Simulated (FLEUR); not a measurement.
The system is DyClO, space group P4/nmm.

```xyz
6
Lattice="3.9102 0.0000 0.0000 0.0000 3.9102 0.0000 0.0000 0.0000 6.7236" Properties=species:S:1:pos:R:3 pbc="T T T"
Dy    0.0000    1.9551    1.1219
Dy    1.9551    0.0000    5.6017
Cl    0.0000    1.9551    4.2209
Cl    1.9551    0.0000    2.5028
O     0.0000    0.0000    0.0000
O     1.9551    1.9551    0.0000
```

Computed with FLEUR MaX-R8.1: LDA (VWN) with U = 6.7 eV, J = 0.7 eV on Dy f; all-electron FLAPW, Dirac cores, scalar-relativistic bands with spin-orbit coupling. Run with kmax 4 1/bohr, gmax 12 1/bohr, muffin tin radii Dy: 2.65, Cl: 2.8, O: 1.5 bohr, lmax Dy: [10, 8], Cl: [10, 8], O: [6, 4], hist occupations, smearing width 0.03 eV, mixer Anderson, mixing 0.05, max iterations 130, stop 0.0001 me/bohr³, collinear spin, spin orbit on, 6×6×6 k-mesh, double counting FLL, axis [001], axis cartesian (0, 0, 1), seeded occupations f states of whole m, Hund's three rules, starting moments 5 -5 0 0 0 0 μB. Known weakness: open f shell state may not be lowest. The f shell was seeded by Hund's rules, so the run need not end in the lowest state; crystal-field states that mix several m can carry less. This is the lowest of 2 finished starts, no proof of the ground state. Open f shells have many stationary orbital fillings, so the state need not be the lowest, and spin-only moments miss the orbital part.

**Question.** Give the orbital moment in the sphere, along the spin axis at this level of theory.

Opposed moments of equal size cancel, so the cell has no net moment. Symmetry leaves 3 kinds of site among the 6 atoms, and equivalent atoms carry values of equal size. Of the orbital moment in the sphere, along the spin axis by atom, the largest in size is 4.94 μB, on Dy1.

Orbital moment in the sphere, along the spin axis by atom:

| atom | orbital moment in the sphere, along the spin axis (μB) |
| --- | --- |
| Dy1 | 4.94 |
| Dy2 | -4.94 |
| Cl3 | 0.00 |
| Cl4 | 0.00 |
| O5 | 0.00 |
| O6 | 0.00 |

Measured cost of this study's runs, whether or not they are used above (FLEUR, SCF, DyClO, 6 atoms, k-mesh 6×6×6), all on 4 MPI ranks of Intel Xeon 6975P-C (Granite Rapids), shared host:

| level | runs | wall time |
| --- | --- | --- |
| LDA+U, LAPW, spin-polarised | 2 | 84 s to 2.7 min each |
| LDA+U, LAPW, spin-orbit | 1 | 15 min |

[Logs and program files are shortened in this print: banners, set-up blocks, solver, clock and traceback lines can be left out without a mark of their own.]

[Logs are printed without paths, hosts, clocks, repeated set-up lines and the standing remarks that a program may print on its own settings, such as how far it seeks lower states.]

[Hosts, paths, dates, database ids (printed as entryN), source tags and the programs' standing remarks are cut or masked in the printed files.]

[Where a cell is said to come from a database of computed structures, the database is the Materials Project.]
